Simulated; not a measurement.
## I2O5 (P2_1/c): relaxation for a chemical potential

A reference phase for chemical potentials: I2O5 (P2_1/c).

Program: an electronic-structure code. Level of theory: plane-wave PAW DFT, r2SCAN; relaxation of a reference phase for chemical potentials; PAW set soft_1. Results are calculated unless marked as measured.

## (1) The structure

Symmetry: P2_1/c, No. 14, monoclinic system. Conventional cell: a = 10.956 Å, b = 5.029 Å, c = 8.169 Å, α = 90.00°, β = 107.31°, γ = 90.00°. I has 4 O at 1.78 to 2.19 Å nearest. Nearest to I lie 3 O at 1.78 to 1.91 Å. Nearest to O lie 2 I at 1.91 to 1.97 Å. Nearest to O lie 1 I at 1.78 Å. O has 1 I at 1.82 Å nearest. Nearest to O lie 1 I at 1.78 Å. Farther neighbours and most contacts between anions are not listed.

## (2) Reference phase

Lattice and positions are set free, within the symmetry that the program keeps.

File r2scan/input.yaml:

```yaml
crystal:
  lattice:
    - [10.9561234, 0.0, 0.0]
    - [0.0, 5.0292533, 0.0]
    - [-2.4307222, 0.0, 7.7985119]
  atoms:
    - { symbol: I, position: [0.37388327, 0.82624394, 0.65731643] }
    - { symbol: I, position: [0.62611673, 0.32624394, 0.84268357] }
    - { symbol: I, position: [0.62611673, 0.17375606, 0.34268357] }
    - { symbol: I, position: [0.37388327, 0.67375606, 0.15731643] }
    - { symbol: I, position: [0.12595087, 0.37687487, 0.71582758] }
    - { symbol: I, position: [0.87404913, 0.87687487, 0.78417242] }
    - { symbol: I, position: [0.87404913, 0.62312513, 0.28417242] }
    - { symbol: I, position: [0.12595087, 0.12312513, 0.21582758] }
    - { symbol: O, position: [0.24980375, 0.53324475, 0.62291732] }
    - { symbol: O, position: [0.75019625, 0.03324475, 0.87708268] }
    - { symbol: O, position: [0.75019625, 0.46675525, 0.37708268] }
    - { symbol: O, position: [0.24980375, 0.96675525, 0.12291732] }
    - { symbol: O, position: [0.30957244, 0.01106, 0.79768543] }
    - { symbol: O, position: [0.69042756, 0.51106, 0.70231457] }
    - { symbol: O, position: [0.69042756, 0.98894, 0.20231457] }
    - { symbol: O, position: [0.30957244, 0.48894, 0.29768543] }
    - { symbol: O, position: [0.01366035, 0.84718534, 0.1550926] }
    - { symbol: O, position: [0.98633965, 0.34718534, 0.3449074] }
    - { symbol: O, position: [0.98633965, 0.15281466, 0.8449074] }
    - { symbol: O, position: [0.01366035, 0.65281466, 0.6550926] }
    - { symbol: O, position: [0.19551873, 0.03809453, 0.43601244] }
    - { symbol: O, position: [0.80448127, 0.53809453, 0.06398756] }
    - { symbol: O, position: [0.80448127, 0.96190547, 0.56398756] }
    - { symbol: O, position: [0.19551873, 0.46190547, 0.93601244] }
    - { symbol: O, position: [0.49100841, 0.85095344, 0.33545666] }
    - { symbol: O, position: [0.50899159, 0.35095344, 0.16454334] }
    - { symbol: O, position: [0.50899159, 0.14904656, 0.66454334] }
    - { symbol: O, position: [0.49100841, 0.64904656, 0.83545666] }
basis:
  ecutwfc: 500
  xc_grid: 2
hamiltonian:
  xc: r2scan
  pseudopotentials: { kind: paw, paw: { folder: soft_1 } }
kpoints:
  mp_grid: { grid: [3, 5, 4] }
scf:
  occupations: { method: fermi_dirac, width: 0.01 }
  max_iter: 150
output:
  forces: true
  stress: true
relax:
  f_tol: 0.01
  max_steps: 60
  cell: {}
checkpoint:
  write: "../r2scan.run"
  compress: false
  write_wavefunctions: false
  write_every: 100000
```

Command:

```sh
$ dft run input.yaml --threads 4 --pin off --max-ram 6594MiB --backend cpu --events-out ev --progress --plain --runs-dir out
```

Numbers of over 12 decimals in the logs are rounded to 6 here.

What it wrote:

```text
[... repeated set-up lines and file paths are left out, and long positions are rounded to six places ...]
Engine: dft, aarch64-unknown-linux-gnu
Pseudopotentials: kind: paw
Pseudopotential: I, paw, valence charge 17, recommended cutoff 500 eV (meta_gga), soft_1/I.paw
Pseudopotential: O, paw, valence charge 6, recommended cutoff 500 eV (meta_gga), soft_1/O.paw
Functional definition: r2SCAN
  parameter k0 = 0.174
  parameter k1 = 0.065
  parameter a1 = 4.9479
  exchange = r2scan_x(k0 = k0, k1 = k1, a1 = a1)
  correlation = r2scan_c
Crystal: 28 atoms, lattice volume = 429.707 Å³
Basis set: ecut = 500 eV, 10871 PW (Γ), exchange–correlation on 160×80×120 points (8 copies of the dense FFT grid, shifted against one another)
Bands: 156, of which v1, the nominal top of the filled ones, is band 128 counted from 1 (127 counted from 0)
Symmetry: 4 space group operations
Space group: P21/c (ITA 14), of the structure as read, at distance tolerance 7.5e-5 Å
k-points: 21 of 60
Non-local potential: I, projectors of the file, l = 0: 2, l = 1: 2, l = 2: 2, l = 3: 1
Non-local potential: O, projectors of the file, l = 0: 2, l = 1: 2, l = 2: 1
PAW form: soft (Blöchl's): semilocal exchange-correlation on the pseudo side does not see the compensation charge
PAW frozen core: I, regenerated for the run's functional (the file was generated under x = pbe(κ = 0.804, μ = 0.219515), c = pbe(β = 0.066725))
PAW frozen core: O, regenerated for the run's functional (the file was generated under x = pbe(κ = 0.804, μ = 0.219515), c = pbe(β = 0.066725))
PAW one-centre angular grid: I, 590 points (default); XC on 160 Gauss nodes
PAW one-centre angular grid: O, 302 points (default); XC on 160 Gauss nodes
Initial density: superposition of atomic densities (chi_scale 0.1, normalization cell, long waves kept (reshape's long-wave potential 0.03 eV rms))
Initial wavefunctions: pseudopotential atomic-orbital guess
Functional: x = r2scan, c = r2scan; τ floored in thin density (d = 2e-4 eV/Å³)
SCF iter   1: F=—  HF=-71564.055157 eV  |F-HF|=—  |Δ(HF+E_count)|=         —  Δρ=1.15e-1  dr2=6.12e1  dr2_τ=5.05e0  ethr=3.10e-3  ⟨swp⟩=7.0  Hψ=14252  notcnv=0  defer=77
preconditioner: auto → Resta (q_TF=auto, 2.503 Å⁻¹)  ε∞=3.6  [insulator: Δε(μ)=4.174 eV  Ē_g=14.661 eV  σ=0.010 eV  W_gap=1.00  n_scr=104 (ndim 8)  ℏωp=23.8 eV  f_vac=0.098  D(μ)=0.00/eV (n_scr^D=0)  ε∞_Penn≈3.6]
SCF iter   2: F=—  HF=-71551.260111 eV  |F-HF|=—  |Δ(HF+E_count)|=    1.28e1  Δρ=4.44e-2  dr2=3.92e0  dr2_τ=1.26e0  ethr=3.10e-3  ⟨swp⟩=4.0  Hψ=6093  notcnv=0  defer=433
SCF iter   3: F=—  HF=-71551.280832 eV  |F-HF|=—  |Δ(HF+E_count)|=   2.07e-2  Δρ=2.10e-2  dr2=1.18e0  dr2_τ=6.23e-2  ethr=1.53e-3  ⟨swp⟩=2.0  Hψ=3746  notcnv=0  defer=265
automatic band count: iteration 3 solves 148 bands in place of 156: the levels show a gap, and the empty bands left out lie too high to hold charge; the band table lists the bands solved (type scf.n_extra_bands for more)
SCF iter   4: F=—  HF=-71551.338425 eV  |F-HF|=—  |Δ(HF+E_count)|=   5.76e-2  Δρ=5.76e-3  dr2=1.10e-1  dr2_τ=1.52e-2  ethr=4.62e-4  ⟨swp⟩=3.1  Hψ=4585  notcnv=0  defer=265
SCF iter   5: F=—  HF=-71551.332954 eV  |F-HF|=—  |Δ(HF+E_count)|=   5.47e-3  Δρ=1.78e-3  dr2=9.25e-3  dr2_τ=1.15e-3  ethr=4.31e-5  ⟨swp⟩=3.0  Hψ=5586  notcnv=0  defer=265
SCF iter   6: F=—  HF=-71551.339700 eV  |F-HF|=—  |Δ(HF+E_count)|=   6.75e-3  Δρ=4.95e-4  dr2=8.02e-4  dr2_τ=8.17e-5  ethr=3.61e-6  ⟨swp⟩=2.5  Hψ=4863  notcnv=0  defer=265
SCF iter   7: F=—  HF=-71551.340537 eV  |F-HF|=—  |Δ(HF+E_count)|=   8.37e-4  Δρ=3.11e-4  dr2=3.87e-4  dr2_τ=3.88e-5  ethr=3.13e-7  ⟨swp⟩=2.0  Hψ=4847  notcnv=0  defer=265
SCF iter   8: F=—  HF=-71551.340505 eV  |F-HF|=—  |Δ(HF+E_count)|=   3.22e-5  Δρ=6.76e-5  dr2=1.86e-5  dr2_τ=1.50e-6  ethr=1.51e-7  ⟨swp⟩=2.0  Hψ=4296  notcnv=0  defer=265
SCF iter   9: F=—  HF=-71551.340295 eV  |F-HF|=—  |Δ(HF+E_count)|=   2.10e-4  Δρ=2.04e-5  dr2=1.99e-6  dr2_τ=1.54e-7  ethr=7.27e-9  ⟨swp⟩=2.0  Hψ=4537  notcnv=0  defer=265
SCF iter  10: F=—  HF=-71551.340296 eV  |F-HF|=—  |Δ(HF+E_count)|=   6.88e-7  Δρ=1.40e-5  dr2=7.05e-7  dr2_τ=7.57e-8  ethr=7.77e-10  ⟨swp⟩=2.0  Hψ=4691  notcnv=0  defer=265
SCF iter  11: F=-71551.340296 eV  HF=-71551.340296 eV  |F-HF|=1.22e-8  |Δ(HF+E_count)|=   3.10e-8  Δρ=4.02e-6  dr2=6.30e-8  dr2_τ=5.53e-9  ethr=3.91e-11  ⟨swp⟩=3.1  Hψ=12374  notcnv=0
SCF 1 converged in 11 iterations: F = -71551.340296 eV  dr2 = 6.30e-8
  greatest PAW one-centre occupation: 0.999 electrons in one spin orbital (limit 2), on the I atom at site 3 (counted from 0), in its partial waves of l = 2
relax step   1: F+E_penalty+E_count = -71551.34029552 eV  Δ(F+E_penalty+E_count) = +0.000e0 eV  max|allowed force component| = 6.981e-2 eV/Å  Δτ_max = 0.0000 Å  P = +0.513 GPa  Ω = 429.707 Å³  (11 SCF iters, dr2 threshold 1.00e-7 eV, accepted)
[... the SCF cycles and remarks between the steps are left out from here to the last step ...]
relax step   2: F+E_penalty+E_count = -71551.34901958 eV  Δ(F+E_penalty+E_count) = -8.724e-3 eV  max|allowed force component| = 1.336e-1 eV/Å  Δτ_max = 0.0163 Å  P = -0.149 GPa  Ω = 436.556 Å³  energy of the carried Pulay correction = -4.029e-3 eV  (7 SCF iters, dr2 threshold 9.71e-7 eV, accepted)
relax step   3: F+E_penalty+E_count = -71551.35321046 eV  Δ(F+E_penalty+E_count) = -4.191e-3 eV  max|allowed force component| = 9.020e-2 eV/Å  Δτ_max = 0.0158 Å  P = -0.186 GPa  Ω = 438.306 Å³  energy of the carried Pulay correction = -5.049e-3 eV  (7 SCF iters, dr2 threshold 1.12e-6 eV, accepted)
relax step   4: F+E_penalty+E_count = -71551.35518391 eV  Δ(F+E_penalty+E_count) = -1.973e-3 eV  max|allowed force component| = 3.290e-2 eV/Å  Δτ_max = 0.0096 Å  P = -0.047 GPa  Ω = 439.028 Å³  energy of the carried Pulay correction = -5.468e-3 eV  (7 SCF iters, dr2 threshold 5.09e-7 eV, accepted)
relax step   5: F+E_penalty+E_count = -71551.35343336 eV  Δ(F+E_penalty+E_count) = +1.751e-3 eV  max|allowed force component| = 5.637e-2 eV/Å  Δτ_max = 0.0229 Å  P = -0.077 GPa  Ω = 439.493 Å³  energy of the carried Pulay correction = -5.737e-3 eV  (9 SCF iters, dr2 threshold 6.77e-8 eV, rejected (line search))
relax step   6: F+E_penalty+E_count = -71551.35614275 eV  Δ(F+E_penalty+E_count) = -9.588e-4 eV  max|allowed force component| = 1.107e-2 eV/Å  Δτ_max = 0.0093 Å  P = +0.011 GPa  Ω = 439.229 Å³  energy of the carried Pulay correction = -5.585e-3 eV  (12 SCF iters, accepted)
relax step   7: F+E_penalty+E_count = -71551.35622297 eV  Δ(F+E_penalty+E_count) = -8.022e-5 eV  max|allowed force component| = 4.446e-3 eV/Å  Δτ_max = 0.0013 Å  P = -0.003 GPa  Ω = 439.144 Å³  energy of the carried Pulay correction = -5.535e-3 eV  (7 SCF iters, dr2 threshold 7.67e-9 eV, accepted)
Basis set: ecut = 500 eV, 11161 PW (Γ), exchange–correlation on 162×80×128 points (8 copies of the dense FFT grid, shifted against one another)
Initial wavefunctions: pseudopotential atomic-orbital guess (no wavefunctions were taken with the density)
iter 1 solved again at ethr=1.17e-7 eV; its pass at ethr=3.10e-3 eV (dr2=2.99e-4 eV) is discarded
SCF iter   1: F=—  HF=-71551.357893 eV  |F-HF|=—  |Δ(HF+E_count)|=         —  Δρ=3.38e-4  dr2=1.03e-5  dr2_τ=6.39e-6  ethr=1.17e-7  ⟨swp⟩=6.4  Hψ=27361  notcnv=0
SCF iter   2: F=—  HF=-71551.361383 eV  |F-HF|=—  |Δ(HF+E_count)|=   3.49e-3  Δρ=1.71e-4  dr2=2.62e-6  dr2_τ=5.99e-5  ethr=4.02e-9  ⟨swp⟩=2.0  Hψ=5713  notcnv=0
SCF iter   3: F=—  HF=-71551.361544 eV  |F-HF|=—  |Δ(HF+E_count)|=   1.61e-4  Δρ=3.67e-6  dr2=3.68e-8  dr2_τ=1.07e-8  ethr=1.02e-9  ⟨swp⟩=2.0  Hψ=5455  notcnv=0
SCF iter   4: F=—  HF=-71551.361544 eV  |F-HF|=—  |Δ(HF+E_count)|=   8.81e-8  Δρ=1.49e-6  dr2=5.88e-9  dr2_τ=1.02e-9  ethr=1.44e-11  ⟨swp⟩=2.0  Hψ=5092  notcnv=0
SCF iter   5: F=—  HF=-71551.361544 eV  |F-HF|=—  |Δ(HF+E_count)|=   7.20e-9  Δρ=6.79e-7  dr2=1.37e-9  dr2_τ=1.62e-10  ethr=2.30e-12  ⟨swp⟩=2.0  Hψ=5255  notcnv=0
SCF iter   6: F=-71551.361544 eV  HF=-71551.361544 eV  |F-HF|=1.02e-10  |Δ(HF+E_count)|=  1.89e-10  Δρ=2.36e-7  dr2=2.26e-10  dr2_τ=1.83e-11  ethr=1.00e-12  ⟨swp⟩=3.2  Hψ=13411  notcnv=0
SCF 8 converged in 6 iterations: F = -71551.361544 eV  dr2 = 2.26e-10
relax step   8: F+E_penalty+E_count = -71551.36154399 eV  Δ(F+E_penalty+E_count) = -5.321e-3 eV  max|allowed force component| = 4.540e-3 eV/Å  Δτ_max = 0.0000 Å  P = -0.009 GPa  Ω = 439.144 Å³  stress off target by 1.42e-2 GPa  SCF on the basis re-selected at this cell (its energy is not comparable with the rows above)  (6 SCF iters)
basis re-selected at this cell: Δ(F+E_penalty+E_count) = -5.321e-3 eV, ΔP = -0.006 GPa vs the last step (what re-selecting the basis moved, of the pressure what is left beyond the Pulay correction that the steps carried, after the strain that the cell walked [...]
SCF converged after 6 iterations
Free energy (F): -71551.361544 eV
Harris-Foulkes:  -71551.361544 eV  (|F-HF|=1.02e-10)
Internal energy: -71551.361544 eV  (E = F + TS)
E sigma→0 (E₀):  -71551.361544 eV
Fermi energy:    7.054187 eV
--- Per-component energies (eV) ---
  E_band       = -3718.053852
  E_kinetic    = 4681.941452
  E_local      = -25454.935649  (includes V_loc(G=0)·N_el)
  E_nonlocal   = 1878.805242
  E_hartree    = 10734.371642
  E_xc         = -2241.330340
  E_vxc        = -3022.810042  (∫ρ·V_xc dr)
  E_paw        = -41651.588726  (= ΣΔE_a)
  E_vpaw       = -3463.211536  (= ΣTr[D̂ρ^β])
  E_aug_tail   = -0.000106  (compensation charges beyond the density's cutoff)
  E_vtau       = 193.415159  (kinetic-family band-sum trace: ∫τ·v_τ [+ j·A + Jᵃ·Aᵃ] dr)
  E_ewald      = -19498.570960
  E_core_change = -0.054099  (= ΣΔE_core)
  E_smearing   = -0.000000  (= −TS)
  E_closure    = 0.000000  (closes the sum)
  Σ components = -71551.361544   (vs F -71551.361544, Δ=0.00e0)
--- Forces (eV/Å), atoms counted from 1 ---
  atom   1  I      0.00044916    -0.00112465     0.00227563
  atom   2  I     -0.00044916    -0.00112465    -0.00227563
  atom   3  I     -0.00044916     0.00112465    -0.00227563
  atom   4  I      0.00044916     0.00112465     0.00227563
  atom   5  I      0.00298987    -0.00142523     0.00453953
  atom   6  I     -0.00298987    -0.00142523    -0.00453953
  atom   7  I     -0.00298987     0.00142523    -0.00453953
  atom   8  I      0.00298987     0.00142523     0.00453953
  atom   9  O      0.00232340     0.00190274    -0.00262420
  atom  10  O     -0.00232340     0.00190274     0.00262420
  atom  11  O     -0.00232340    -0.00190274     0.00262420
  atom  12  O      0.00232340    -0.00190274    -0.00262420
  atom  13  O     -0.00062974     0.00042479    -0.00010957
  atom  14  O      0.00062974     0.00042479     0.00010957
  atom  15  O      0.00062974    -0.00042479     0.00010957
  atom  16  O     -0.00062974    -0.00042479    -0.00010957
  atom  17  O     -0.00249070    -0.00280642     0.00018753
  atom  18  O      0.00249070    -0.00280642    -0.00018753
  atom  19  O      0.00249070     0.00280642    -0.00018753
  atom  20  O     -0.00249070     0.00280642     0.00018753
  atom  21  O     -0.00168303     0.00103954    -0.00242082
  atom  22  O      0.00168303     0.00103954     0.00242082
  atom  23  O      0.00168303    -0.00103954     0.00242082
  atom  24  O     -0.00168303    -0.00103954    -0.00242082
  atom  25  O      0.00089725     0.00104395    -0.00057622
  atom  26  O     -0.00089725     0.00104395     0.00057622
  atom  27  O     -0.00089725    -0.00104395     0.00057622
  atom  28  O      0.00089725    -0.00104395    -0.00057622
  max |Σ_I F_I| component: 8.67e-19 eV/Å
--- Stress (GPa, compression-positive) ---
       -0.010019      -0.000000      -0.005590
       -0.000000      -0.014237      -0.000000
       -0.005591      -0.000000      -0.003311
  P = ⅓ Tr σ = -0.0092 GPa (-0.092 kbar)
--- Relaxed structure (7 steps of the walk, 6 accepted, 1 SCFs on fresh bases) ---
  F+E_penalty+E_count = -71551.36154399 eV   max|allowed force component| = 4.540e-3 eV/Å   (the final SCF, on the basis selected at the relaxed cell)
  cell:  # Å, volume = 439.1444 Å³
    - [11.028577, 0, 0.0040458]
    - [0, 5.065002, 0]
    - [-2.443917, 0, 7.860656]
  atoms:
    - { symbol: I, position: [0.373884, 0.821425, 0.659021] }
    - { symbol: I, position: [0.626116, 0.321425, 0.840979] }
    - { symbol: I, position: [0.626116, 0.178575, 0.340979] }
    - { symbol: I, position: [0.373884, 0.678575, 0.159021] }
    - { symbol: I, position: [0.125999, 0.380975, 0.715804] }
    - { symbol: I, position: [0.874001, 0.880975, 0.784196] }
    - { symbol: I, position: [0.874001, 0.619025, 0.284196] }
    - { symbol: I, position: [0.125999, 0.119025, 0.215804] }
    - { symbol: O, position: [0.249686, 0.530982, 0.621634] }
    - { symbol: O, position: [0.750314, 0.030982, 0.878366] }
    - { symbol: O, position: [0.750314, 0.469018, 0.378366] }
    - { symbol: O, position: [0.249686, 0.969018, 0.121634] }
    - { symbol: O, position: [0.309744, 0.006580, 0.796938] }
    - { symbol: O, position: [0.690256, 0.506580, 0.703062] }
    - { symbol: O, position: [0.690256, 0.993420, 0.203062] }
    - { symbol: O, position: [0.309744, 0.493420, 0.296938] }
    - { symbol: O, position: [0.014694, 0.846154, 0.154797] }
    - { symbol: O, position: [0.985306, 0.346154, 0.345203] }
    - { symbol: O, position: [0.985306, 0.153846, 0.845203] }
    - { symbol: O, position: [0.014694, 0.653846, 0.654797] }
    - { symbol: O, position: [0.195710, 0.036937, 0.434074] }
    - { symbol: O, position: [0.804290, 0.536937, 0.065926] }
    - { symbol: O, position: [0.804290, 0.963063, 0.565926] }
    - { symbol: O, position: [0.195710, 0.463063, 0.934074] }
    - { symbol: O, position: [0.489523, 0.857245, 0.333615] }
    - { symbol: O, position: [0.510477, 0.357245, 0.166385] }
    - { symbol: O, position: [0.510477, 0.142755, 0.666385] }
    - { symbol: O, position: [0.489523, 0.642755, 0.833615] }
```

The job ended after 5.3 min (4 threads of Arm Neoverse V2, shared host; peak memory 2.7 GiB; 21 min of CPU time).

The steps of the relaxation:

| step | energy less that of the first step (eV) | largest force component (eV/Å) | pressure (GPa) | volume (Å³) |
| --- | --- | --- | --- | --- |
| 1 | 0.0000 | 0.0698 | 0.51 | 429.71 |
| 2 | -0.0087 | 0.1336 | -0.15 | 436.56 |
| 3 | -0.0129 | 0.0902 | -0.19 | 438.31 |
| 4 | -0.0149 | 0.0329 | -0.05 | 439.03 |
| 5 | -0.0131 | 0.0564 | -0.08 | 439.49 |
| 6 | -0.0158 | 0.0111 | 0.01 | 439.23 |
| 7 | -0.0159 | 0.0044 | 0.00 | 439.14 |
| 8* | -0.0212 | 0.0045 | -0.01 | 439.14 |

Relaxation steps marked * repeat the geometry before them on a plane-wave basis chosen anew for their cell, so energy and pressure can jump there. Relaxation step 5 was tried and not accepted.

The run keeps the 4 symmetry operations that it works with, so distortions that break them were not tested.

| cell as run | before | after | change |
| --- | --- | --- | --- |
| a (Å) | 10.956 | 11.029 | +0.7 % |
| b (Å) | 5.029 | 5.065 | +0.7 % |
| c (Å) | 8.169 | 8.232 | +0.8 % |
| β (°) | 107.31 | 107.25 | -0.1 % |
| volume (Å³/atom) | 15.35 | 15.68 | +2.2 % |

The atoms that moved most (Å, as changes of fractional coordinates times the final cell):

| atom | dx | dy | dz | length |
| --- | --- | --- | --- | --- |
| O27 | 0.012 | -0.032 | 0.014 | 0.037 |
| O25 | -0.012 | 0.032 | -0.014 | 0.037 |
| O28 | -0.012 | -0.032 | -0.014 | 0.037 |
| O26 | 0.012 | 0.032 | 0.014 | 0.037 |
| I3 | 0.004 | 0.024 | -0.013 | 0.028 |
| I4 | -0.004 | 0.024 | 0.013 | 0.028 |
| I2 | 0.004 | -0.024 | -0.013 | 0.028 |
| I1 | -0.004 | -0.024 | 0.013 | 0.028 |

Final coordinates:

```
I O
1.0
    11.02858    0.00000    0.00405
     0.00000    5.06500    0.00000
    -2.44392    0.00000    7.86066
I O
8 20
Direct
  0.37388 0.82142 0.65902
  0.62612 0.32142 0.84098
  0.62612 0.17858 0.34098
  0.37388 0.67858 0.15902
  0.12600 0.38098 0.71580
  0.87400 0.88098 0.78420
  0.87400 0.61902 0.28420
  0.12600 0.11902 0.21580
  0.24969 0.53098 0.62163
  0.75031 0.03098 0.87837
  0.75031 0.46902 0.37837
  0.24969 0.96902 0.12163
  0.30974 0.00658 0.79694
  0.69026 0.50658 0.70306
  0.69026 0.99342 0.20306
  0.30974 0.49342 0.29694
  0.01469 0.84615 0.15480
  0.98531 0.34615 0.34520
  0.98531 0.15385 0.84520
  0.01469 0.65385 0.65480
  0.19571 0.03694 0.43407
  0.80429 0.53694 0.06593
  0.80429 0.96306 0.56593
  0.19571 0.46306 0.93407
  0.48952 0.85724 0.33362
  0.51048 0.35724 0.16638
  0.51048 0.14276 0.66638
  0.48952 0.64276 0.83362
```

Numbers from this step:

```
energy per atom on the program's zero : -2555.4058 eV
```

The relaxation ends with a largest force component of 0.0045 eV/Å and a pressure of -0.01 GPa.

## (3) Results

```json
{
 "formation energy from I (solid I2 (Cmce)) and O (O2 molecule)": "-0.237 eV/atom",
 "volume per atom, start and end": "15.35 and 15.68 Å³",
 "cell vectors at the end, lengths": "11.029, 5.065, 8.232 Å"
}
```

**Reading.** The cell grew by 2.2 % in volume. From the first step to the last the energy fell by 0.021 eV, across changes of basis, and the largest move was 0.037 Å (O27 and 3 other atoms alike). The energy per atom is on the program's own zero and has a meaning only in differences between runs alike.

[Logs are printed without paths, hosts, clocks, repeated set-up lines and the standing remarks that a program may print on its own settings, such as how far it seeks lower states.]

[Elemental Th, Pa, Ac and Ra were run at their measured lattice, without relaxation.]

[Hosts, paths, dates, database ids (printed as entryN), source tags and the programs' standing remarks are cut or masked in the printed files.]
